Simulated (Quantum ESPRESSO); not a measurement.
# MnAu4: which magnetic order is lowest, part 2 of 2

Wanted: the moments of MnAu4 and the energy of each order that was tried.

Quantum ESPRESSO 7.5; PBE; plane waves with GBRV 1.5 PBE potentials, no spin-orbit coupling.

So far, absolute magnetization (μB): step 2 (run 1, typed as ferro +) 4.51.

**3. Start 2: antiferro q=(0,1/2,0) +−**

This order needs a doubled cell of 10 atoms. The wavevector q is in fractions of the reciprocal vectors of the crystal's primitive cell, as the cells of these inputs are built from it; moments change sign between cells as cos(2π q·R).

pw.in

```
&CONTROL
  calculation = 'scf'
  prefix = 'pwscf'
  outdir = './tmp'
  pseudo_dir = './pseudo'
  disk_io = 'nowf'
  tprnfor = .true.
  tstress = .true.
/
&SYSTEM
  ibrav = 0
  celldm(1) = 8
  nat = 10
  ntyp = 3
  ecutwfc = 40
  ecutrho = 280
  nbnd = 74
  occupations = 'smearing'
  smearing = 'fd'
  degauss = 0.00734986
  nspin = 2
  starting_magnetization(1) = 0.2333
  starting_magnetization(2) = -0.2333
  starting_magnetization(3) = 0
/
&ELECTRONS
  conv_thr = 2d-08
  electron_maxstep = 150
  mixing_beta = 0.3
/
ATOMIC_SPECIES
Mn1    54.9380 mn_pbe_v1.5.uspp.F.UPF
Mn2    54.9380 mn_pbe_v1.5.uspp.F.UPF
Au    196.9666 au_pbe_v1.uspp.F.UPF
CELL_PARAMETERS alat
  -0.7713098232084    0.7713098232084    0.4726816080395
   1.5426196464168   -1.5426196464168    0.9453632160790
   0.7713098232084    0.7713098232084   -0.4726816080395
ATOMIC_POSITIONS crystal
Mn1     0.0000000000    0.0000000000    0.0000000000
Mn2     0.0000000000    0.5000000000    0.0000000000
Au      0.6015449600    0.3976941300    0.3969332300
Au      0.6015449600    0.8976941300    0.3969332300
Au      0.7953882600    0.1992275200    0.1938433000
Au      0.7953882600    0.6992275200    0.1938433000
Au      0.2046117400    0.3007724800    0.8061567000
Au      0.2046117400    0.8007724800    0.8061567000
Au      0.3984550400    0.1023058700    0.6030667700
Au      0.3984550400    0.6023058700    0.6030667700
K_POINTS automatic
14 7 14 0 0 0
```

Launch:

```
$ OMP_NUM_THREADS=1 mpirun -n 8 pw.x -nk 8 -in pw.in > pw.out
```

The program printed:

```text
[banner, memory and clock lines left out]
Program PWSCF v.7.5 starts

     Message from routine setup:
     using ibrav=0 with symmetry is DISCOURAGED, use correct ibrav instead

     bravais-lattice index     =            0
     lattice parameter (alat)  =       8.0000  a.u.
     unit-cell volume          =    1151.8247 (a.u.)^3
     number of atoms/cell      =           10
     number of atomic types    =            3
     number of electrons       =       118.00
     number of Kohn-Sham states=           74
     kinetic-energy cutoff     =      40.0000  Ry
     charge density cutoff     =     280.0000  Ry
     scf convergence threshold =      2.0E-08
     mixing beta               =       0.3000
     number of iterations used =            8  plain     mixing
     Exchange-correlation= SLA  PW   PBE  PBE
                           (   1   4   3   4   0   0   0)

     celldm(1)=   8.000000  celldm(2)=   0.000000  celldm(3)=   0.000000
     celldm(4)=   0.000000  celldm(5)=   0.000000  celldm(6)=   0.000000

     crystal axes: (cart. coord. in units of alat)
               a(1) = (  -0.771310   0.771310   0.472682 )
               a(2) = (   1.542620  -1.542620   0.945363 )
               a(3) = (   0.771310   0.771310  -0.472682 )

     reciprocal axes: (cart. coord. in units 2 pi/alat)
               b(1) = (  0.000000  0.648248  1.057794 )
               b(2) = (  0.324124  0.000000  0.528897 )
               b(3) = (  0.648248  0.648248  0.000000 )

     PseudoPot. # 1 for Mn read from file:
     mn_pbe_v1.5.uspp.F.UPF
     Pseudo is Ultrasoft + core correction, Zval = 15.0

     PseudoPot. # 2 for Mn read from file:
     mn_pbe_v1.5.uspp.F.UPF
     Pseudo is Ultrasoft + core correction, Zval = 15.0

     PseudoPot. # 3 for Au read from file:
     au_pbe_v1.uspp.F.UPF
     Pseudo is Ultrasoft + core correction, Zval = 11.0

     atomic species   valence    mass     pseudopotential
     Mn1              15.00    54.93800     Mn( 1.00)
     Mn2              15.00    54.93800     Mn( 1.00)
     Au               11.00   196.96660     Au( 1.00)

     Starting magnetic structure
     atomic species   magnetization
     Mn1             0.233
     Mn2            -0.233
     Au              0.000

      2 Sym. Ops., with inversion, found

   Cartesian axes

     site n.     atom                  positions (alat units)
         1        Mn1    tau(   1) = (   0.0000000   0.0000000   0.0000000  )
         2        Mn2    tau(   2) = (   0.7713098  -0.7713098   0.4726816  )
         3        Au     tau(   3) = (   0.4556717   0.1566453   0.4726816  )
         4        Au     tau(   4) = (   1.2269816  -0.6146646   0.9453632  )
         5        Au     tau(   5) = (  -0.1566453   0.4556717   0.4726816  )
         6        Au     tau(   6) = (   0.6146646  -0.3156381   0.9453632  )
         7        Au     tau(   7) = (   0.9279551   0.3156381   0.0000000  )
         8        Au     tau(   8) = (   1.6992649  -0.4556717   0.4726816  )
         9        Au     tau(   9) = (   0.3156381   0.6146646   0.0000000  )
        10        Au     tau(  10) = (   1.0869479  -0.1566453   0.4726816  )

     number of k points=   688  Fermi-Dirac smearing, width (Ry)=  0.0073

     Number of k-points >= 100: set verbosity='high' to print them.

     Dense  grid:    91119 G-vectors     FFT dimensions: (  54, 108,  54)

     Smooth grid:    39349 G-vectors     FFT dimensions: (  40,  80,  40)

     Check: negative core charge=   -0.000009
     Generating pointlists ...
     new r_m :   0.2784 (alat units)  2.2274 (a.u.) for type    1
     new r_m :   0.2784 (alat units)  2.2274 (a.u.) for type    2
     new r_m :   0.2776 (alat units)  2.2206 (a.u.) for type    3

     Initial potential from superposition of free atoms

     starting charge     116.9989, renormalised to     118.0000
     Starting wfcs are   98 randomized atomic wfcs

     Self-consistent Calculation

     iteration #  1     ecut=    40.00 Ry     beta= 0.30
     Davidson diagonalization with overlap
     ethr =  1.00E-02,  avg # of iterations =  2.1

     total energy              =   -1340.89375092 Ry
     estimated scf accuracy    <       4.33792872 Ry

     total magnetization       =     0.00 Bohr mag/cell
     absolute magnetization    =     6.46 Bohr mag/cell

     iteration #  2     ecut=    40.00 Ry     beta= 0.30
     Davidson diagonalization with overlap
     ethr =  3.68E-03,  avg # of iterations =  3.0

     total energy              =   -1340.74294638 Ry
     estimated scf accuracy    <      18.40993217 Ry

     total magnetization       =     0.00 Bohr mag/cell
     absolute magnetization    =     3.14 Bohr mag/cell

     [... further iterations left out ...]

     iteration # 14     ecut=    40.00 Ry     beta= 0.30
     Davidson diagonalization with overlap
     ethr =  3.36E-09,  avg # of iterations =  2.0

     negative rho (up, down):  2.766E-04 2.766E-04

     total energy              =   -1342.37949451 Ry
     estimated scf accuracy    <       0.00000006 Ry

     total magnetization       =     0.00 Bohr mag/cell
     absolute magnetization    =     8.93 Bohr mag/cell

     iteration # 15     ecut=    40.00 Ry     beta= 0.30
     Davidson diagonalization with overlap
     ethr =  5.10E-11,  avg # of iterations =  4.4

     negative rho (up, down):  2.764E-04 2.764E-04

     Magnetic moment per site  (integrated on atomic sphere of radius R)
     atom   1 (R=0.278)  charge= 13.6690  magn=  4.0706
     atom   2 (R=0.278)  charge= 13.6690  magn= -4.0706
     atom   3 (R=0.278)  charge=  9.2852  magn= -0.0134
     atom   4 (R=0.278)  charge=  9.2852  magn=  0.0134
     atom   5 (R=0.278)  charge=  9.2850  magn=  0.0059
     atom   6 (R=0.278)  charge=  9.2850  magn= -0.0059
     atom   7 (R=0.278)  charge=  9.2850  magn= -0.0059
     atom   8 (R=0.278)  charge=  9.2850  magn=  0.0059
     atom   9 (R=0.278)  charge=  9.2852  magn=  0.0134
     atom  10 (R=0.278)  charge=  9.2852  magn= -0.0134

     End of self-consistent calculation

     Number of k-points >= 100: set verbosity='high' to print the bands.

     the Fermi energy is    15.0419 ev

!    total energy              =   -1342.37949456 Ry
     estimated scf accuracy    <       0.00000001 Ry
     smearing contrib. (-TS)   =      -0.00887205 Ry
     internal energy E=F+TS    =   -1342.37062251 Ry

     The total energy is F=E-TS. E is the sum of the following terms:
     one-electron contribution =    -159.25632995 Ry
     hartree contribution      =     200.95402500 Ry
     xc contribution           =    -551.35476320 Ry
     ewald contribution        =    -832.71355436 Ry

     total magnetization       =     0.00 Bohr mag/cell
     absolute magnetization    =     8.93 Bohr mag/cell

     convergence has been achieved in  15 iterations

     negative rho (up, down):  2.764E-04 2.764E-04

     Forces acting on atoms (cartesian axes, Ry/au):

     atom    1 type  1   force =     0.00000000    0.00000000    0.00000000
     atom    2 type  2   force =     0.00000000    0.00000000    0.00000000
     atom    3 type  3   force =     0.00065686   -0.00031038    0.00012315
     atom    4 type  3   force =     0.00066365   -0.00031017    0.00013988
     atom    5 type  3   force =    -0.00037450   -0.00035887   -0.00028419
     atom    6 type  3   force =    -0.00035533   -0.00035828   -0.00025636
     atom    7 type  3   force =     0.00035533    0.00035828    0.00025636
     atom    8 type  3   force =     0.00037450    0.00035887    0.00028419
     atom    9 type  3   force =    -0.00066365    0.00031017   -0.00013988
     atom   10 type  3   force =    -0.00065686    0.00031038   -0.00012315

     Total force =     0.001881     Total SCF correction =     0.000499
     SCF correction compared to forces is large: reduce conv_thr to get better values

     Computing stress (Cartesian axis) and pressure

     negative rho (up, down):  2.764E-04 2.764E-04
          total   stress  (Ry/bohr**3)                   (kbar)     P=       23.08
   0.00014710  -0.00000132  -0.00000133           21.64       -0.19       -0.19
  -0.00000132   0.00013143  -0.00000862           -0.19       19.33       -1.27
  -0.00000133  -0.00000862   0.00019211           -0.19       -1.27       28.26
```

Wall time 40 min (8 MPI ranks of Arm Neoverse V2, shared host); peak memory 9.1 GiB.

Spin moment in the atom's sphere by atom:

| atom | spin moment in the atom's sphere (μB) |
| --- | --- |
| Mn1 | 4.07 |
| Mn2 | -4.07 |
| Au3 | -0.01 |
| Au4 | 0.01 |
| Au5 | 0.01 |
| Au6 | -0.01 |
| Au7 | -0.01 |
| Au8 | 0.01 |
| Au9 | 0.01 |
| Au10 | -0.01 |

Numbers from this step:

```
smearing term TS       : 0.1207 eV
pressure               : 2.308 GPa
magnetization          : 0 μB
absolute magnetization : 8.931 μB
final state            : antiferromagnetic
```

Spin density in the bc plane at fractional x = 0.000, with atoms of Mn within 0.2 Å of it.

Ten even steps from '_' (-6.0 e/Å³) to '@' (6.0 e/Å³), each cell a mean:
```
%%**++++++====++++========....--======++++====++++++++%%
++++++++========++==================++++++++==++++++++++
++++++++==========++================++++++++++==++++++++
++++++============++==============++++++++++++==++++++++
========++++======++++======++++++++====++++++====++++++
========++++======++++++++++++++++++====++++++==========
==========++====++++++++++++++++++++++==++++============
============++++====++++++++++++++++++++====++++========
============++++====++++++++++++++++++++====++++========
++++++++====++++++==++++++==========++++======++======++
++++++++++==++++++++++================++==========++++++
++++++++++==++++++++==================++========++++++++
##**++++++====++++++======--::--======++++======++++++**
@@##++++++====++++========..__::======++++====++++++++%%
```
Columns run along b (10.1 Å), rows up along c (5.0 Å). Atoms in or near the plane, at fractional coordinates: Mn at (0.00, 0.00), Mn at (0.50, 0.00).

Valence density in the bc plane at fractional x = 0.000, with atoms of Mn within 0.2 Å of it. It is the smooth field of the valence electrons, not physical close to the nuclei.

Ten steps, logarithmic in the rise over the least value, from '0' (0 e/Å³) to '9' (16 e/Å³), each cell a mean:
```
9730012210026997300122100269
6411123321013664111233210136
2101245431001221012454310012
0001345431000000013454310000
0001244320000000012443200000
1111122210000111111222100001
1110011110001111100111100011
1100001121101111000011211011
1000012333111110000123331111
0000023443210000000234432100
1000124553210010001245532100
4310123443101343101234431013
9731012221114797310122211147
9941011110026999410111100269
```
Columns run along b (10.1 Å), rows up along c (5.0 Å). Atoms in or near the plane, at fractional coordinates: Mn at (0.00, 0.00), Mn at (0.50, 0.00).

**4. Start 3: no spin polarisation**

pw.in

```
&CONTROL
  calculation = 'scf'
  prefix = 'pwscf'
  outdir = './tmp'
  pseudo_dir = './pseudo'
  disk_io = 'nowf'
  tprnfor = .true.
  tstress = .true.
/
&SYSTEM
  ibrav = 0
  celldm(1) = 8
  nat = 5
  ntyp = 2
  ecutwfc = 40
  ecutrho = 280
  nbnd = 39
  occupations = 'smearing'
  smearing = 'fd'
  degauss = 0.00734986
/
&ELECTRONS
  conv_thr = 1d-08
  electron_maxstep = 150
  mixing_beta = 0.3
/
ATOMIC_SPECIES
Mn     54.9380 mn_pbe_v1.5.uspp.F.UPF
Au    196.9666 au_pbe_v1.uspp.F.UPF
CELL_PARAMETERS alat
  -0.7713098232084    0.7713098232084    0.4726816080395
   0.7713098232084   -0.7713098232084    0.4726816080395
   0.7713098232084    0.7713098232084   -0.4726816080395
ATOMIC_POSITIONS crystal
Mn      0.0000000000    0.0000000000    0.0000000000
Au      0.6015449600    0.7953882600    0.3969332300
Au      0.7953882600    0.3984550400    0.1938433000
Au      0.2046117400    0.6015449600    0.8061567000
Au      0.3984550400    0.2046117400    0.6030667700
K_POINTS automatic
14 14 14 0 0 0
```

The program printed:

```text
     [... lines left out ...]
Program PWSCF v.7.5 starts
     [... lines left out ...]
     number of atoms/cell      =            5
     [... lines left out ...]
     number of electrons       =        59.00
     number of Kohn-Sham states=           39
     kinetic-energy cutoff     =      40.0000  Ry
     charge density cutoff     =     280.0000  Ry
     scf convergence threshold =      1.0E-08
     [... lines left out ...]
      8 Sym. Ops., with inversion, found
     [... lines left out ...]
     number of k points=   376  Fermi-Dirac smearing, width (Ry)=  0.0073
     [... lines left out ...]
     iteration # 18     ecut=    40.00 Ry     beta= 0.30
     [... lines left out ...]
     the Fermi energy is    14.8248 ev
!    total energy              =    -671.04242531 Ry
     estimated scf accuracy    <          6.6E-10 Ry
     smearing contrib. (-TS)   =      -0.02422602 Ry
     [... lines left out ...]
     convergence has been achieved in  18 iterations
     [... lines left out ...]
     Total force =     0.019197     Total SCF correction =     0.000036
     [... lines left out ...]
          total   stress  (Ry/bohr**3)                   (kbar)     P=      -39.24
     [... lines left out ...]
```

Wall time 2.7 min (8 MPI ranks); peak memory 1.5 GiB.

Read from the output:

```
smearing term TS : 0.3296 eV
pressure         : -3.924 GPa
final state      : non-magnetic (no spin polarisation)
```

**5. Ranking**

An order is kept where moments of 0.15 μB or more survive with the typed signs; meshes match where a doubled cell samples the same k points as the first cell.

Orders:

| start | final state | typed order kept | energy over the lowest (meV a seeded atom) | largest site moment (μB) | net moment (μB a cell of the first run) | mesh matched | CPU time (s) |
| --- | --- | --- | --- | --- | --- | --- | --- |
| ferro + | ferromagnetic | yes | 0 | 4.028 | 4.148 | yes | 2253 |
| antiferro q=(0,1/2,0) +- | antiferromagnetic | yes | 76.05 | 4.071 | 0 | yes | 19128 |
| no spin polarisation | non-magnetic | - | 2080 | 0 | 0 | yes | 1277 |

**6. Summary of results**

```json
{
  "lowest state found": "ferromagnetic (from ferro +)",
  "largest site moment": "4.03 μB",
  "next state with moments": "antiferromagnetic, 76.1 meV a seeded atom higher",
  "state without moments": "2080 meV a seeded atom higher"
}
```

**Reading.** Forming the moments gains more than four times the spread of the orders, as local moments do. Only these 3 starts were compared; other wavevectors, canted and longer-period orders were not. Energies are free energies at an electronic temperature of 1160 K, which lowers moments and differences where the moments are itinerant.

[Logs and program files are shortened in this print: banners, set-up blocks, solver, clock and traceback lines can be left out without a mark of their own.]

[Logs are printed without paths, hosts, clocks, repeated set-up lines and the standing remarks that a program may print on its own settings, such as how far it seeks lower states.]

[Hosts, paths, dates, database ids (printed as entryN), source tags and the programs' standing remarks are cut or masked in the printed files.]

[Where a cell is said to come from a database of computed structures, the database is the Materials Project.]
